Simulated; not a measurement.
## BaBiO3 (Pm-3m): the cell at rest

Wanted: the relaxed cell of BaBiO3 (Pm-3m).

Main program and level: unnamed code; DFT PBEsol, scalar-relativistic, plane waves, PAW; PAW set soft_1.

**1. The starting structure**

It takes space group Pm-3m (No. 221, cubic). Conventional cell: a = 4.428 Å, b = 4.428 Å, c = 4.428 Å, α = 90.00°, β = 90.00°, γ = 90.00°. Ba has 12 O at 3.13 Å nearest. Bi has 6 O at 2.21 Å nearest. O has 2 Bi at 2.21 Å and 4 Ba at 3.13 Å nearest. Farther neighbours and most contacts between anions are not listed.

**2. A coarse first look**

First a cheap look: the gap decides the mesh and the occupations, the pressure tells how far the cell has to move.

File input.yaml:

```yaml
crystal:
  lattice:
    - [4.428113, 0.0, 0.0]
    - [0.0, 4.428113, 0.0]
    - [0.0, 0.0, 4.428113]
  atoms:
    - { symbol: Ba, position: [0.5, 0.5, 0.5] }
    - { symbol: Bi, position: [0.0, 0.0, 0.0] }
    - { symbol: O, position: [0.0, 0.5, 0.0] }
    - { symbol: O, position: [0.5, 0.0, 0.0] }
    - { symbol: O, position: [0.0, 0.0, 0.5] }
kpoints:
  mp_grid: { grid: [4, 4, 4] }
hamiltonian:
  xc: pbesol
  pseudopotentials: { kind: paw, paw: { folder: soft_1 }, xc_functional: pbe }
scf:
  occupations: { method: gaussian, width: 0.1 }
output:
  forces: true
  stress: true
  eigenvalues: true
```

Command:

```sh
> dft run input.yaml --threads 4 --pin off --max-ram 10240MiB --backend cpu --events-out ev --progress --plain --runs-dir out
```

Numbers of over 12 decimals in the logs are rounded to 6 here.

The program printed:

```text
Engine: dft, aarch64-unknown-linux-gnu
Pseudopotentials: kind: paw
Pseudopotential: Ba, paw, valence charge 10, recommended cutoff 420 eV (normal), soft_1/Ba.paw
Pseudopotential: Bi, paw, valence charge 15, recommended cutoff 420 eV (normal), soft_1/Bi.paw
Pseudopotential: O, paw, valence charge 6, recommended cutoff 420 eV (normal), soft_1/O.paw
Functional definition: PBEsol
[...]
--- Band table (eV; the first three rows and the last of 10) ---
  k-point 0: bands = [... 18 lower, 7.4081, 7.6399, 7.6399, 7.6399, 12.7421, 12.7421, 13.6885, 14.7169]
  k-point 1: bands = [... 18 lower, 7.2998, 7.5268, 7.5268, 7.9936, 13.4108, 13.4140, 14.7172, 14.8531]
  k-point 2: bands = [... 18 lower, 7.2618, 7.3679, 7.3679, 9.5704, 13.9016, 14.1387, 15.0141, 15.5273]
  k-point 9: bands = [... 18 lower, 8.2155, 8.2155, 8.2155, 11.9140, 11.9140, 11.9140, 12.4958, 16.5280]
[key lines of the parts left out:]
SCF converged after 7 iterations
Free energy (F): -19791.435115 eV
Fermi energy:    9.911039 eV
P = ⅓ Tr σ = -5.4253 GPa (-54.253 kbar)
```

It took 0.61 s on 4 threads of Arm Neoverse V2, shared host; peak memory 0.36 GiB; 1.9 s of CPU time.

This run has no spin polarisation although its electron count is odd.

Numbers from this step:

| Property | Result |
| --- | --- |
| pressure | -5.425 GPa |
| volume per atom | 17.37 Å³ |
| gap on the k-mesh | 0 eV |

The coarse mesh shows no gap and a pressure of -5.4 GPa.

**3. Bringing the structure to rest**

Harmonic phonons are second derivatives at a point where the forces vanish, and they are wanted at zero stress, so atoms and cell are relaxed first.

input.yaml: that of step 2 with these lines changed.

```diff
@@ -12,3 +12,3 @@
 kpoints:
-  mp_grid: { grid: [4, 4, 4] }
+  mp_grid: { grid: [8, 8, 8] }
 hamiltonian:
@@ -22 +22,10 @@
   eigenvalues: true
+  write_density: true
+  write_potential: true
+  elf: true
+  volumetric_format: npy
+relax:
+  adjacent_minimum: "off"
+  f_tol: 0.005
+  max_steps: 80
+  cell: { stress_tol: 0.05 }
```

The program printed:

```text
[...]
Crystal: 5 atoms, lattice volume = 86.827 Å³
Basis set: ecut = 420 eV, 1743 PW (Γ), exchange–correlation on 60×60×60 points (8 copies of the dense FFT grid, shifted against one another)
Bands: 27, of which v1, the nominal top of the filled ones, is band 22 counted from 1 (21 counted from 0)
Symmetry: 48 space group operations
[...]
k-points: 35 of 512
[...]
SCF iter   1: F=—  HF=-19792.508862 eV  |F-HF|=—  |Δ(HF+E_count)|=         —  Δρ=5.85e-2  dr2=3.46e0  ethr=3.10e-3  ⟨swp⟩=10.5  Hψ=5733  notcnv=0
[...]
SCF iter   8: F=-19791.347717 eV  HF=-19791.347717 eV  |F-HF|=4.88e-8  |Δ(HF+E_count)|=   1.54e-6  Δρ=8.07e-6  dr2=6.80e-8  ethr=2.33e-10  ⟨swp⟩=15.7  Hψ=8270  notcnv=0
SCF 1 converged in 8 iterations: F = -19791.347717 eV  dr2 = 6.80e-8
[...]
relax step   1: F+E_penalty+E_count = -19791.34771733 eV  Δ(F+E_penalty+E_count) = +0.000e0 eV  max|allowed force component| = 2.347e-29 eV/Å  Δτ_max = 0.0000 Å  P = -5.313 GPa  Ω = 86.827 Å³  (8 SCF iters, dr2 threshold 1.00e-7 eV, accepted)
Crystal: 5 atoms, lattice volume = 80.329 Å³
Basis set: ecut = 420 eV, 1551 PW (Γ), exchange–correlation on 60×60×60 points (8 copies of the dense FFT grid, shifted against one another)
[...]
iter 1 solved again at ethr=4.20e-5 eV; its pass at ethr=3.10e-3 eV (dr2=1.81e-2 eV) is discarded
[...]
SCF iter   6: F=-19791.404945 eV  HF=-19791.404945 eV  |F-HF|=4.03e-9  |Δ(HF+E_count)|=   4.20e-9  Δρ=2.68e-6  dr2=4.22e-9  ethr=1.65e-10  ⟨swp⟩=8.2  Hψ=6681  notcnv=0
SCF 2 converged in 6 iterations: F = -19791.404945 eV  dr2 = 4.22e-9
[...]
relax step   2: F+E_penalty+E_count = -19791.40494525 eV  Δ(F+E_penalty+E_count) = -5.723e-2 eV  max|allowed force component| = 3.082e-29 eV/Å  Δτ_max = 0.0000 Å  P = +3.700 GPa  Ω = 80.329 Å³  energy of the carried Pulay correction = +1.121e-2 eV  (6 SCF iters, dr2 threshold 5.00e-7 eV, accepted)
Crystal: 5 atoms, lattice volume = 82.875 Å³
Basis set: ecut = 420 eV, 1647 PW (Γ), exchange–correlation on 60×60×60 points (8 copies of the dense FFT grid, shifted against one another)
[...]
SCF iter   6: F=-19791.426484 eV  HF=-19791.426484 eV  |F-HF|=1.35e-8  |Δ(HF+E_count)|=   1.56e-7  Δρ=5.87e-6  dr2=4.91e-8  ethr=1.16e-9  ⟨swp⟩=11.1  Hψ=7047  notcnv=0
SCF 3 converged in 6 iterations: F = -19791.426484 eV  dr2 = 4.91e-8
relax step   3: F+E_penalty+E_count = -19791.42648384 eV  Δ(F+E_penalty+E_count) = -2.154e-2 eV  max|allowed force component| = 3.534e-29 eV/Å  Δτ_max = 0.0000 Å  P = -0.308 GPa  Ω = 82.875 Å³  energy of the carried Pulay correction = +6.716e-3 eV  (6 SCF iters, dr2 threshold 5.00e-7 eV, accepted)
[...]
relax step   4: F+E_penalty+E_count = -19791.42703866 eV  Δ(F+E_penalty+E_count) = -5.548e-4 eV  max|allowed force component| = 1.699e-29 eV/Å  Δτ_max = 0.0000 Å  P = -0.015 GPa  Ω = 82.674 Å³  energy of the carried Pulay correction = +7.067e-3 eV  (6 SCF iters, dr2 threshold 2.38e-7 eV, accepted)
[...]
relax step   5: F+E_penalty+E_count = -19791.42171136 eV  Δ(F+E_penalty+E_count) = +5.327e-3 eV  max|allowed force component| = 3.592e-29 eV/Å  Δτ_max = 0.0000 Å  P = -0.145 GPa  Ω = 82.674 Å³  stress off target by 1.45e-1 GPa  SCF on the basis re-selected at this cell (its energy is not comparable with the rows above)  (6 SCF iters)
[...]
relax step   6: F+E_penalty+E_count = -19791.42192757 eV  Δ(F+E_penalty+E_count) = -2.162e-4 eV  max|allowed force component| = 1.938e-29 eV/Å  Δτ_max = 0.0000 Å  P = +0.001 GPa  Ω = 82.574 Å³  energy of the carried Pulay correction = +1.716e-4 eV  (6 SCF iters, dr2 threshold 5.22e-8 eV, accepted)
[...]
SCF iter   1: F=—  HF=-19791.421951 eV  |F-HF|=—  |Δ(HF+E_count)|=         —  Δρ=7.80e-6  dr2=2.06e-8  ethr=1.46e-6  ⟨swp⟩=2.9  Hψ=7472  notcnv=0
eigensolver tolerance schedule: the retry pair's looser diagonalisation over-reported the residual by 30545.21 of it (diagonalisation noise at an unbounded share of the residual, at the tolerance the schedule requests for it); recorded, not acted on — ethr = c·dr2/N_el stays at c = 1.0e-1
SCF iter   2: F=—  HF=-19791.421772 eV  |F-HF|=—  |Δ(HF+E_count)|=   1.79e-4  Δρ=6.08e-6  dr2=1.39e-8  ethr=4.78e-11  ⟨swp⟩=3.9  Hψ=2335  notcnv=0
[...]
SCF iter   6: F=-19791.421772 eV  HF=-19791.421772 eV  |F-HF|=1.09e-11  |Δ(HF+E_count)|=  1.09e-11  Δρ=1.26e-7  dr2=9.80e-12  ethr=1.00e-12  ⟨swp⟩=7.5  Hψ=4473  notcnv=0
SCF 7 converged in 6 iterations: F = -19791.421772 eV  dr2 = 9.80e-12
relax step   7: F+E_penalty+E_count = -19791.42177170 eV  Δ(F+E_penalty+E_count) = +1.559e-4 eV  max|allowed force component| = 1.856e-29 eV/Å  Δτ_max = 0.0000 Å  P = -0.001 GPa  Ω = 82.574 Å³  stress off target by 1.42e-3 GPa  SCF on the basis re-selected at this cell (its energy is not comparable with the rows above)  (6 SCF iters)
[...]
SCF converged after 6 iterations
Free energy (F): -19791.421772 eV
[...]
Internal energy: -19791.419066 eV  (E = F + TS)
E sigma→0 (E₀):  -19791.420419 eV
Entropy (-TS):   -0.002706 eV (-0.541 meV/atom)
Fermi energy:    10.577342 eV
[...]
--- Stress (GPa, compression-positive) ---
       -0.001423       0.000000      -0.000000
       -0.000000      -0.001423       0.000000
       -0.000000       0.000000      -0.001423
  P = ⅓ Tr σ = -0.0014 GPa (-0.014 kbar)
--- Band table (eV; the first three rows and the last of 35) ---
  k-point 0: bands = [... 18 lower, 7.9725, 8.2621, 8.2621, 8.2621, 13.4337, 13.4337, 14.6482, 15.5160, ... 1 higher]
  k-point 1: bands = [... 18 lower, 7.9348, 8.2273, 8.2273, 8.2986, 13.6424, 13.6467, 14.9344, 15.5550, ... 1 higher]
  k-point 2: bands = [... 18 lower, 7.8607, 8.1385, 8.1385, 8.7729, 14.1557, 14.1755, 15.6565, 15.7121, ... 1 higher]
  k-point 34: bands = [... 18 lower, 8.8467, 8.8467, 8.8467, 12.7795, 12.7795, 12.7795, 13.7123, 17.4791, ... 1 higher]
--- Relaxed structure (5 steps of the walk, 5 accepted, 2 SCFs on fresh bases) ---
  F+E_penalty+E_count = -19791.42177170 eV   max|allowed force component| = 1.856e-29 eV/Å   (the final SCF, on the basis selected at the relaxed cell)
  cell:  # Å, volume = 82.5744 Å³
    - [4.354602, 0, 0]
    - [0, 4.354602, 0]
    - [0, 0, 4.354602]
  atoms:
    - { symbol: Ba, position: [0.500000, 0.500000, 0.500000] }
    - { symbol: Bi, position: [0, 0, 0] }
    - { symbol: O, position: [0, 0.500000, 0] }
    - { symbol: O, position: [0.500000, 0, 0] }
    - { symbol: O, position: [0, 0, 0.500000] }
```

The job ended after 9.2 s (4 threads; peak memory 0.44 GiB).

Relaxation path:

```csv
step,energy less that of the first step (eV),largest force component (eV/Å),pressure (GPa),volume (Å³)
1,0.0000,0.0000,-5.31,86.83
2,-0.0572,0.0000,3.70,80.33
3,-0.0788,0.0000,-0.31,82.88
4,-0.0793,0.0000,-0.02,82.67
5*,-0.0740,0.0000,-0.14,82.67
6,-0.0742,0.0000,0.00,82.57
7*,-0.0741,0.0000,0.00,82.57
```

Relaxation steps marked * repeat the geometry before them on a plane-wave basis chosen anew for their cell, so energy and pressure can jump there.

Forces are held to the 48 operations that the run works with; a distortion that breaks them can't arise in this run.

| conventional cell, symmetrised | before | after | change |
| --- | --- | --- | --- |
| a (Å) | 4.428 | 4.355 | -1.7 % |
| b (Å) | 4.428 | 4.355 | -1.7 % |
| c (Å) | 4.428 | 4.355 | -1.7 % |
| volume (Å³/atom) | 17.37 | 16.51 | -4.9 % |

Final coordinates:

```cif
data_structure
_symmetry_space_group_name_H-M 'P 1'
_symmetry_Int_Tables_number 1
_cell_length_a 4.3546
_cell_length_b 4.3546
_cell_length_c 4.3546
_cell_angle_alpha 90.000
_cell_angle_beta 90.000
_cell_angle_gamma 90.000
_cell_volume 82.57
loop_
_atom_site_label
_atom_site_type_symbol
_atom_site_fract_x
_atom_site_fract_y
_atom_site_fract_z
_atom_site_occupancy
Ba1 Ba 0.50000 0.50000 0.50000 1
Bi2 Bi 0.00000 0.00000 0.00000 1
O3 O 0.00000 0.50000 0.00000 1
O4 O 0.50000 0.00000 0.00000 1
O5 O 0.00000 0.00000 0.50000 1
```

This step gave:

* pressure: -0.001423 GPa
* volume per atom: 16.51 Å³

Valence density in the ac plane at fractional y = 0.000, with atoms of Bi and O within 0.2 Å of it. It is the smooth field of the valence electrons, not physical close to the nuclei.

Ten even steps from '_' (0.0 e/Å³) to '@' (8.1 e/Å³), each cell a mean:
```
%%**::____::++##==..__..==##
==--..____..::::..______::==
....______________________..
____________________________
....______________________..
++--..__________________..==
@@++..__________________::##
##==..__________________::++
::..____________________..::
____________________________
..__________________________
--::..______......______..::
##++::____..==++--..__..--**
@@##--..__::##@@++..__..==%%
```
Columns run along a (4.4 Å), rows up along c (4.4 Å). Atoms in or near the plane, at fractional coordinates: Bi at (0.00, 0.00), O at (0.50, 0.00), O at (0.00, 0.50).

ELF in the ac plane at fractional y = 0.000, with atoms of Bi and O within 0.2 Å of it. It is the smooth field of the valence electrons, not physical close to the nuclei.

Ten even steps from '_' (0.02) to '@' (0.82), each cell a mean:
```
....----==%%%%##%%##------..
::--==----%%@@@@@@**----==--
------..::++%%@@##==..::----
----::..__::==++--..__..----
%%##++::______..____..==**##
##@@@@**::__________--##@@%%
==%%@@##--________..++@@@@##
**@@@@##::__________==%%@@%%
%%%%##==..__________::++%%%%
++==--..__..::--::____::--==
----::....==####**::....----
--====::--##@@@@@@++::--==--
..::==--==%%@@%%@@##------..
::..----++%%**==##%%----::..
```
Columns run along a (4.4 Å), rows up along c (4.4 Å). Atoms in or near the plane, at fractional coordinates: Bi at (0.00, 0.00), O at (0.50, 0.00), O at (0.00, 0.50).

Electrostatic potential energy in the ac plane at fractional y = 0.000, with atoms of Bi and O within 0.2 Å of it. With pseudopotentials it is smooth inside the atoms' cores, unlike the true potential.

Ten even steps from '0' (-45 eV) to '9' (14 eV), each cell a mean:
```
00268532378410
01479865698631
45789999999864
78899999999988
68999999999997
24899999999963
03799999999952
23899999999963
46999999999985
88999999999998
56899999999876
12589987898742
00268633488510
00158420267400
```
Columns run along a (4.4 Å; values clipped at the 3rd and 97th percentile), rows up along c (4.4 Å). Atoms in or near the plane, at fractional coordinates: Bi at (0.00, 0.00), O at (0.50, 0.00), O at (0.00, 0.50).

In this step the volume went from 17.37 to 16.51 Å³/atom.

**4. Tight relaxation**

Phonons need a cell at rest on their own settings, so the relaxation is repeated with tight tolerances on forces and stress, using the mesh and the filling of the phonon run that follows.

input.yaml, the sections that differ from step 3:

```yaml
crystal:
  lattice:
    - [4.3546022497, 0.0, 0.0]
    - [0.0, 4.3546022497, 0.0]
    - [0.0, 0.0, 4.3546022497]
  atoms:
    - { symbol: Ba, position: [0.5, 0.5, 0.5] }
    - { symbol: Bi, position: [0.0, 0.0, 0.0] }
    - { symbol: O, position: [0.0, 0.5, 0.0] }
    - { symbol: O, position: [0.5, 0.0, 0.0] }
    - { symbol: O, position: [0.0, 0.0, 0.5] }
scf:
  occupations: { method: methfessel_paxton, width: 0.2 }
relax:
  adjacent_minimum: "off"
  f_tol: 0.001
  max_steps: 60
  cell: { stress_tol: 0.01 }
# kpoints, hamiltonian, output: as in step 3
```

The program printed:

```text
[...]
Crystal: 5 atoms, lattice volume = 82.574 Å³
Basis set: ecut = 420 eV, 1575 PW (Γ), exchange–correlation on 60×60×60 points (8 copies of the dense FFT grid, shifted against one another)
Bands: 27, of which v1, the nominal top of the filled ones, is band 22 counted from 1 (21 counted from 0)
Symmetry: 48 space group operations
[...]
k-points: 35 of 512
[...]
--- Relaxed structure (1 steps of the walk, 1 accepted, 1 SCFs on fresh bases) ---
[...]
cell:  # Å, volume = 82.5744 Å³
    - [4.3546022497, 0.0, 0.0]
    - [0.0, 4.3546022497, 0.0]
    - [0.0, 0.0, 4.3546022497]
  atoms:
    - { symbol: Ba, position: [0.500000, 0.500000, 0.500000] }
    - { symbol: Bi, position: [0.0, 0.0, 0.0] }
    - { symbol: O, position: [0.0, 0.500000, 0.0] }
    - { symbol: O, position: [0.500000, 0.0, 0.0] }
    - { symbol: O, position: [0.0, 0.0, 0.500000] }
[key lines of the parts left out:]
SCF converged after 8 iterations
Free energy (F): -19791.419245 eV
Fermi energy:    10.565113 eV
P = ⅓ Tr σ = -0.0009 GPa (-0.009 kbar)
```

The job ended after 3 s (4 threads; peak memory 0.43 GiB; 11 s of CPU time).

Little changed from the start: no atom moved by 0.005 Å and no cell edge by 0.1 %.

This step gave:

| Property | Result |
| --- | --- |
| pressure | -9.31e-4 GPa |

Valence density in the ac plane at fractional y = 0.000, with atoms of Bi and O within 0.2 Å of it. It is the smooth field of the valence electrons, not physical close to the nuclei.

Ten even steps from '0' (0.0 e/Å³) to '9' (8.1 e/Å³), each cell a mean:
```
86200257410147
43100122100024
11000000000001
00000000000000
11000000000001
53100000000014
95100000000027
74100000000025
21000000000012
00000000000000
10000000000000
32100011100012
75200145310136
97310279510148
```
Columns run along a (4.4 Å), rows up along c (4.4 Å). Atoms in or near the plane, at fractional coordinates: Bi at (0.00, 0.00), O at (0.50, 0.00), O at (0.00, 0.50).

Electrostatic potential energy in the ac plane at fractional y = 0.000, with atoms of Bi and O within 0.2 Å of it. With pseudopotentials it is smooth inside the atoms' cores, unlike the true potential.

Ten even steps from '_' (-45 eV) to '@' (14 eV), each cell a mean:
```
____::**%%++--::--##%%==..__
__..==##@@%%**++**@@%%**--..
==++##%%@@@@@@@@@@@@@@%%**==
##%%%%@@@@@@@@@@@@@@@@@@%%%%
**%%@@@@@@@@@@@@@@@@@@@@@@##
::==%%@@@@@@@@@@@@@@@@@@**--
__--##@@@@@@@@@@@@@@@@@@++::
::--%%@@@@@@@@@@@@@@@@@@**--
==**@@@@@@@@@@@@@@@@@@@@%%++
%%%%@@@@@@@@@@@@@@@@@@@@@@%%
++**%%@@@@@@@@@@@@@@@@%%##**
..::++%%@@@@%%##%%@@%%##==::
____::**%%**----==%%%%++..__
____..++%%==::__::**##==____
```
Columns run along a (4.4 Å; values clipped at the 3rd and 97th percentile), rows up along c (4.4 Å). Atoms in or near the plane, at fractional coordinates: Bi at (0.00, 0.00), O at (0.50, 0.00), O at (0.00, 0.50).

ELF in the ac plane at fractional y = 0.000, with atoms of Bi and O within 0.2 Å of it. It is the smooth field of the valence electrons, not physical close to the nuclei.

Ten even steps from '_' (0.02) to '@' (0.82), each cell a mean:
```
....----==%%%%##%%##------..
::--==----%%@@@@@@**----==--
------..::++%%@@##==..::----
----::..__::==++--..__..----
%%##++::______..____..==**##
##@@@@**::__________--##@@%%
==%%@@##--________..++@@@@##
**@@@@##::__________==%%@@%%
%%%%##==..__________::++%%%%
++==--..__..::--::____::--==
----::....==####**::....----
--====::--##@@@@@@++::--==--
..::==--==%%@@%%@@##------..
::..----++%%**==##%%----::..
```
Columns run along a (4.4 Å), rows up along c (4.4 Å). Atoms in or near the plane, at fractional coordinates: Bi at (0.00, 0.00), O at (0.50, 0.00), O at (0.00, 0.50).

The forces vanish by symmetry and the pressure is -0.001 GPa, within the tolerances set. The cell now holds 16.51 Å³/atom.

**5. Summary of results**

* space group after relaxation (within 0.01 Å): Pm-3m
* lattice constant a: 4.355 Å
* lattice constant b: 4.355 Å
* lattice constant c: 4.355 Å
* volume per atom: 16.5 Å³

In words: The forces vanish by symmetry and the pressure is -0.001 GPa, within the tolerances set. The cell now holds 16.51 Å³/atom. The relaxation keeps the symmetry of its start, so it says nothing on stability against lower symmetry. The runs are without spin polarisation, although the cell has an odd electron count. Spin-orbit coupling is left out, which can matter for the heavy elements here. The PAW files were made for PBE and serve the other functionals too.

[Logs are printed without paths, hosts, clocks, repeated set-up lines and the standing remarks that a program may print on its own settings, such as how far it seeks lower states.]

[Hosts, paths, dates, database ids (printed as entryN), source tags and the programs' standing remarks are cut or masked in the printed files.]
